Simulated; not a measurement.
# YOF (P4/nmm): the host for defect calculations, part 2 of 2

Aim: the runs on the perfect crystal YOF (P4/nmm) that a defect calculation needs first.

Plane-wave PAW DFT, LDA; single point of the host's primitive cell on a dense mesh (the session's first sound run).

So far: The structure; Primitive cell on a dense mesh; Self-consistent run; Defect free supercell relaxed from its symmetric sites.

**5. Defect free supercell relaxed from displaced atoms**

This step: plane-wave PAW DFT, LDA; relaxation of the defect-free supercell from random displacements, a test of the host's stability.

pristine.rattled/input.yaml

```yaml
crystal:
  lattice:
    - [7.5414530236, 0.0, 0.0]
    - [0.0, 7.5414530236, 0.0]
    - [0.0, 0.0, 10.7106554206]
  atoms:
    - { symbol: "Y", position: [0.25, 0.0, 0.3565836712] }
    - { symbol: "Y", position: [0.0, 0.25, 0.1434163288] }
    - { symbol: O, position: [0.0, 0.0, 0.25] }
    - { symbol: O, position: [0.25, 0.25, 0.25] }
    - { symbol: F, position: [0.25, 0.25, 0.0] }
    - { symbol: F, position: [0.0, 0.0, 0.0] }
    - { symbol: "Y", position: [0.25, 0.0, 0.8565836712] }
    - { symbol: "Y", position: [0.0, 0.25, 0.6434163288] }
    - { symbol: O, position: [0.0, 0.0, 0.75] }
    - { symbol: O, position: [0.25, 0.25, 0.75] }
    - { symbol: F, position: [0.25, 0.25, 0.5] }
    - { symbol: F, position: [0.0, 0.0, 0.5] }
    - { symbol: "Y", position: [0.25, 0.5, 0.3565836712] }
    - { symbol: "Y", position: [0.0, 0.75, 0.1434163288] }
    - { symbol: O, position: [0.0, 0.5, 0.25] }
    - { symbol: O, position: [0.25, 0.75, 0.25] }
    - { symbol: F, position: [0.25, 0.75, 0.0] }
    - { symbol: F, position: [0.0, 0.5, 0.0] }
    - { symbol: "Y", position: [0.25, 0.5, 0.8565836712] }
    - { symbol: "Y", position: [0.0, 0.75, 0.6434163288] }
    - { symbol: O, position: [0.0, 0.5, 0.75] }
    - { symbol: O, position: [0.25, 0.75, 0.75] }
    - { symbol: F, position: [0.25, 0.75, 0.5] }
    - { symbol: F, position: [0.0, 0.5, 0.5] }
    - { symbol: "Y", position: [0.75, 0.0, 0.3565836712] }
    - { symbol: "Y", position: [0.5, 0.25, 0.1434163288] }
    - { symbol: O, position: [0.5, 0.0, 0.25] }
    - { symbol: O, position: [0.75, 0.25, 0.25] }
    - { symbol: F, position: [0.75, 0.25, 0.0] }
    - { symbol: F, position: [0.5, 0.0, 0.0] }
    - { symbol: "Y", position: [0.75, 0.0, 0.8565836712] }
    - { symbol: "Y", position: [0.5, 0.25, 0.6434163288] }
    - { symbol: O, position: [0.5, 0.0, 0.75] }
    - { symbol: O, position: [0.75, 0.25, 0.75] }
    - { symbol: F, position: [0.75, 0.25, 0.5] }
    - { symbol: F, position: [0.5, 0.0, 0.5] }
    - { symbol: "Y", position: [0.75, 0.5, 0.3565836712] }
    - { symbol: "Y", position: [0.5, 0.75, 0.1434163288] }
    - { symbol: O, position: [0.5, 0.5, 0.25] }
    - { symbol: O, position: [0.75, 0.75, 0.25] }
    - { symbol: F, position: [0.75, 0.75, 0.0] }
    - { symbol: F, position: [0.5, 0.5, 0.0] }
    - { symbol: "Y", position: [0.75, 0.5, 0.8565836712] }
    - { symbol: "Y", position: [0.5, 0.75, 0.6434163288] }
    - { symbol: O, position: [0.5, 0.5, 0.75] }
    - { symbol: O, position: [0.75, 0.75, 0.75] }
    - { symbol: F, position: [0.75, 0.75, 0.5] }
    - { symbol: F, position: [0.5, 0.5, 0.5] }
basis:
  ecutwfc: 420
  xc_grid: 2
hamiltonian:
  xc: lda
kpoints:
  mp_grid: { grid: [1, 1, 1] }
scf:
  occupations: { method: fermi_dirac, width: 0.01 }
  max_iter: 80
output:
  forces: true
relax:
  f_tol: 0.01
  max_steps: 120
  random_displacement: { amplitude: 0.08, seed: 57 }
checkpoint:
  write: "../pristine.rattled.run"
  compress: false
  write_wavefunctions: false
  write_every: 100000
```

The run is started by

```console
$ dft run input.yaml --threads 4 --pin off --max-ram 7536MiB --backend cpu --events-out ev --progress --plain --runs-dir out
```

Numbers of over 12 decimals in the logs are rounded to 6 here.

What it wrote:

```text
[...]
Crystal: 48 atoms, lattice volume = 609.153 Å³
Basis set: ecut = 420 eV, 11907 PW (Γ), exchange–correlation on 108×108×144 points (8 copies of the dense FFT grid, shifted against one another)
Bands: 240, of which v1, the nominal top of the filled ones, is band 192 counted from 1 (191 counted from 0)
Symmetry: 1 space group operations
k-points: 1
[...]
SCF iter   1: F=—  HF=-81616.905655 eV  |F-HF|=—  |Δ(HF+E_count)|=         —  Δρ=1.66e-2  dr2=1.26e0  ethr=1.77e-3  ⟨swp⟩=5.0  Hψ=833  notcnv=0  defer=6
[...]
SCF iter   8: F=-81616.573614 eV  HF=-81616.573614 eV  |F-HF|=5.04e-8  |Δ(HF+E_count)|=   1.80e-9  Δρ=6.55e-6  dr2=2.46e-7  ethr=6.51e-10  ⟨swp⟩=3.0  Hψ=548  notcnv=0
SCF 1 converged in 8 iterations: F = -81616.573614 eV  dr2 = 2.46e-7
[...]
relax step   1: F+E_penalty+E_count = -81616.57361447 eV  Δ(F+E_penalty+E_count) = +0.000e0 eV  max|allowed force component| = 1.952e0 eV/Å  Δτ_max = 0.0000 Å  (8 SCF iters, dr2 threshold 2.50e-6 eV, accepted)
[...]
relax step   2: F+E_penalty+E_count = -81617.44413683 eV  Δ(F+E_penalty+E_count) = -8.705e-1 eV  max|allowed force component| = 1.384e0 eV/Å  Δτ_max = 0.1819 Å  (7 SCF iters, dr2 threshold 1.00e-4 eV, accepted)
relax step   3: F+E_penalty+E_count = -81618.11135191 eV  Δ(F+E_penalty+E_count) = -6.672e-1 eV  max|allowed force component| = 3.451e-2 eV/Å  Δτ_max = 0.1077 Å  (6 SCF iters, dr2 threshold 1.00e-4 eV, accepted)
relax step   4: F+E_penalty+E_count = -81618.11135488 eV  Δ(F+E_penalty+E_count) = -2.970e-6 eV  max|allowed force component| = 3.443e-2 eV/Å  Δτ_max = 0.0000 Å  (4 SCF iters, accepted)
SCF iter   1: F=—  HF=-81618.114045 eV  |F-HF|=—  |Δ(HF+E_count)|=         —  Δρ=9.02e-4  dr2=2.30e-3  ethr=9.09e-6  ⟨swp⟩=3.0  Hψ=460  notcnv=0  defer=41
[...]
SCF iter   7: F=-81618.112227 eV  HF=-81618.112227 eV  |F-HF|=3.35e-10  |Δ(HF+E_count)|=   2.11e-8  Δρ=5.56e-7  dr2=1.51e-9  ethr=2.60e-11  ⟨swp⟩=3.0  Hψ=548  notcnv=0
SCF 5 converged in 7 iterations: F = -81618.112227 eV  dr2 = 1.51e-9
relax step   5: F+E_penalty+E_count = -81618.11222704 eV  Δ(F+E_penalty+E_count) = -8.722e-4 eV  max|allowed force component| = 2.620e-3 eV/Å  Δτ_max = 0.0097 Å  (7 SCF iters, accepted)
SCF converged after 7 iterations
Free energy (F): -81618.112227 eV
[...]
Internal energy: -81618.112227 eV  (E = F + TS)
E sigma→0 (E₀):  -81618.112227 eV
Fermi energy:    11.103056 eV
[...]
--- Forces (eV/Å), atoms counted from 1 ---
  atom   1  Y     -0.00053544     0.00023334    -0.00151735
  atom   2  Y     -0.00007021    -0.00046243     0.00141470
  atom   3  O     -0.00024988     0.00031208    -0.00027915
  atom   4  O     -0.00081366     0.00017747    -0.00000214
  atom   5  F      0.00076846     0.00029573    -0.00001692
  atom   6  F      0.00063363     0.00053724    -0.00018906
  atom   7  Y      0.00035384    -0.00016858    -0.00206541
  atom   8  Y      0.00008885     0.00039267     0.00262002
  atom   9  O      0.00029808    -0.00000441    -0.00044629
  atom  10  O      0.00038457    -0.00018231     0.00049976
  atom  11  F     -0.00034926    -0.00012836     0.00008084
  atom  12  F     -0.00039977    -0.00031228    -0.00003623
  atom  13  Y     -0.00010972     0.00045800    -0.00203904
  atom  14  Y      0.00005443    -0.00038677     0.00194946
  atom  15  O     -0.00046012     0.00065470     0.00009476
  atom  16  O     -0.00048923    -0.00034973    -0.00048765
  atom  17  F     -0.00033317    -0.00051528    -0.00022528
  atom  18  F     -0.00071767    -0.00076237    -0.00001492
  atom  19  Y     -0.00004462    -0.00020404    -0.00190196
  atom  20  Y     -0.00022879     0.00032912     0.00187119
  atom  21  O      0.00091029    -0.00040532     0.00002569
  atom  22  O      0.00068853     0.00037394    -0.00002713
  atom  23  F      0.00020639     0.00019888    -0.00028064
  atom  24  F      0.00036493     0.00029272     0.00027984
  atom  25  Y     -0.00036595    -0.00047624    -0.00175426
  atom  26  Y      0.00028174    -0.00070627     0.00154862
  atom  27  O     -0.00014598     0.00036740    -0.00044220
  atom  28  O     -0.00053560     0.00031173     0.00016820
  atom  29  F     -0.00034736    -0.00074442     0.00021278
  atom  30  F     -0.00073487    -0.00051465     0.00012347
  atom  31  Y      0.00047911    -0.00072993    -0.00216197
  atom  32  Y     -0.00008572     0.00007483     0.00186966
  atom  33  O      0.00072861     0.00000989     0.00023741
  atom  34  O      0.00055594     0.00029505     0.00040796
  atom  35  F      0.00025174     0.00053631     0.00017122
  atom  36  F      0.00043372     0.00036613    -0.00003651
  atom  37  Y     -0.00049809    -0.00021873    -0.00232065
  atom  38  Y     -0.00034031     0.00008278     0.00132465
  atom  39  O     -0.00029796     0.00033503     0.00074628
  atom  40  O     -0.00071856     0.00024221     0.00000662
  atom  41  F      0.00071492     0.00057987    -0.00038735
  atom  42  F      0.00061752     0.00041905     0.00001691
  atom  43  Y      0.00021864    -0.00046754    -0.00162516
  atom  44  Y     -0.00023427    -0.00045698     0.00245466
  atom  45  O      0.00058224     0.00014676     0.00015793
  atom  46  O      0.00053782     0.00019040    -0.00028427
  atom  47  F     -0.00050774    -0.00009146    -0.00003149
  atom  48  F     -0.00053949     0.00007639     0.00028826
  max |Σ_I F_I| component: 2.15e-6 eV/Å
--- Relaxed structure (5 steps of the walk, 5 accepted, 0 SCFs on fresh bases) ---
  F+E_penalty+E_count = -81618.11222704 eV   max|allowed force component| = 2.620e-3 eV/Å
  atoms:
    - { symbol: Y, position: [0.250789, 0.000274, 0.357607] }
    - { symbol: Y, position: [0.000780, 0.250285, 0.144316] }
    - { symbol: O, position: [0.000795, 0.000308, 0.250967] }
    - { symbol: O, position: [0.250820, 0.250279, 0.250959] }
    - { symbol: F, position: [0.250552, 0.250118, 0.000957] }
    - { symbol: F, position: [0.000527, 0.000124, 0.000969] }
    - { symbol: Y, position: [0.250678, 0.000297, 0.857609] }
    - { symbol: Y, position: [0.000685, 0.250280, 0.644307] }
    - { symbol: O, position: [0.000705, 0.000300, 0.750971] }
    - { symbol: O, position: [0.250683, 0.250324, 0.750951] }
    - { symbol: F, position: [0.250760, 0.250308, 0.500955] }
    - { symbol: F, position: [0.000788, 0.000303, 0.500967] }
    - { symbol: Y, position: [0.250785, 0.500269, 0.357607] }
    - { symbol: Y, position: [0.000781, 0.750286, 0.144317] }
    - { symbol: O, position: [0.000787, 0.500244, 0.250958] }
    - { symbol: O, position: [0.250761, 0.750272, 0.250974] }
    - { symbol: F, position: [0.250899, 0.750485, 0.000971] }
    - { symbol: F, position: [0.000907, 0.500475, 0.000958] }
    - { symbol: Y, position: [0.250683, 0.500294, 0.857602] }
    - { symbol: Y, position: [0.000688, 0.750289, 0.644320] }
    - { symbol: O, position: [0.000639, 0.500284, 0.750955] }
    - { symbol: O, position: [0.250670, 0.750262, 0.750966] }
    - { symbol: F, position: [0.250711, 0.750236, 0.500971] }
    - { symbol: F, position: [0.000708, 0.500247, 0.500953] }
    - { symbol: Y, position: [0.750787, 0.000287, 0.357606] }
    - { symbol: Y, position: [0.500775, 0.250288, 0.144313] }
    - { symbol: O, position: [0.500784, 0.000251, 0.250965] }
    - { symbol: O, position: [0.750759, 0.250271, 0.250954] }
    - { symbol: F, position: [0.750898, 0.250492, 0.000952] }
    - { symbol: F, position: [0.500906, 0.000469, 0.000960] }
    - { symbol: Y, position: [0.750673, 0.000308, 0.857610] }
    - { symbol: Y, position: [0.500684, 0.250289, 0.644309] }
    - { symbol: O, position: [0.500639, 0.000286, 0.750958] }
    - { symbol: O, position: [0.750667, 0.250261, 0.750949] }
    - { symbol: F, position: [0.750710, 0.250225, 0.500951] }
    - { symbol: F, position: [0.500707, 0.000246, 0.500961] }
    - { symbol: Y, position: [0.750788, 0.500279, 0.357607] }
    - { symbol: Y, position: [0.500784, 0.750281, 0.144321] }
    - { symbol: O, position: [0.500795, 0.500304, 0.250950] }
    - { symbol: O, position: [0.750820, 0.750281, 0.250968] }
    - { symbol: F, position: [0.750553, 0.750109, 0.000972] }
    - { symbol: F, position: [0.500527, 0.500126, 0.000953] }
    - { symbol: Y, position: [0.750678, 0.500299, 0.857601] }
    - { symbol: Y, position: [0.500689, 0.750299, 0.644311] }
    - { symbol: O, position: [0.500703, 0.500298, 0.750949] }
    - { symbol: O, position: [0.750681, 0.750329, 0.750969] }
    - { symbol: F, position: [0.750766, 0.750307, 0.500966] }
    - { symbol: F, position: [0.500794, 0.500290, 0.500948] }
```

Run time: 8 s. Hardware: 4 threads of Intel Xeon Platinum 8488C (Sapphire Rapids), shared host; peak memory 0.78 GiB; 27 s of CPU time.

Step by step:

```
step  energy less that of the first step (eV)  largest force component (eV/Å)
   1                                   0.0000                          1.9518
   2                                  -0.8705                          1.3838
   3                                  -1.5377                          0.0345
   4                                  -1.5377                          0.0344
   5                                  -1.5386                          0.0026
```

The relaxation ends 32 meV an atom lower than the displaced start, with a largest force component of 0.0026 eV/Å.

**6. Outcome**

- supercell relaxed in its symmetry less the displaced and relaxed one: 0.000 eV
- energy an atom at the zone centre alone less that on the dense mesh: 0.037 eV

What this shows: Step 5: The energy fell by 1.539 eV from the randomly displaced start; the atoms end within 0.005 Å of the sites as typed, once the mean shift is taken out. The displaced cell ends within 0.01 eV of the symmetric one relaxed in its symmetry, so no lower structure shows in this supercell. All at zero temperature.

[Logs are printed without paths, hosts, clocks, repeated set-up lines and the standing remarks that a program may print on its own settings, such as how far it seeks lower states.]

[Hosts, paths, dates, database ids (printed as entryN), source tags and the programs' standing remarks are cut or masked in the printed files.]

[Runs of the host that timed out are not shown.]

[For some hosts the program warned that the k-mesh of the response run may be too coarse for force constants and the static dielectric constant; such warnings are not always shown.]
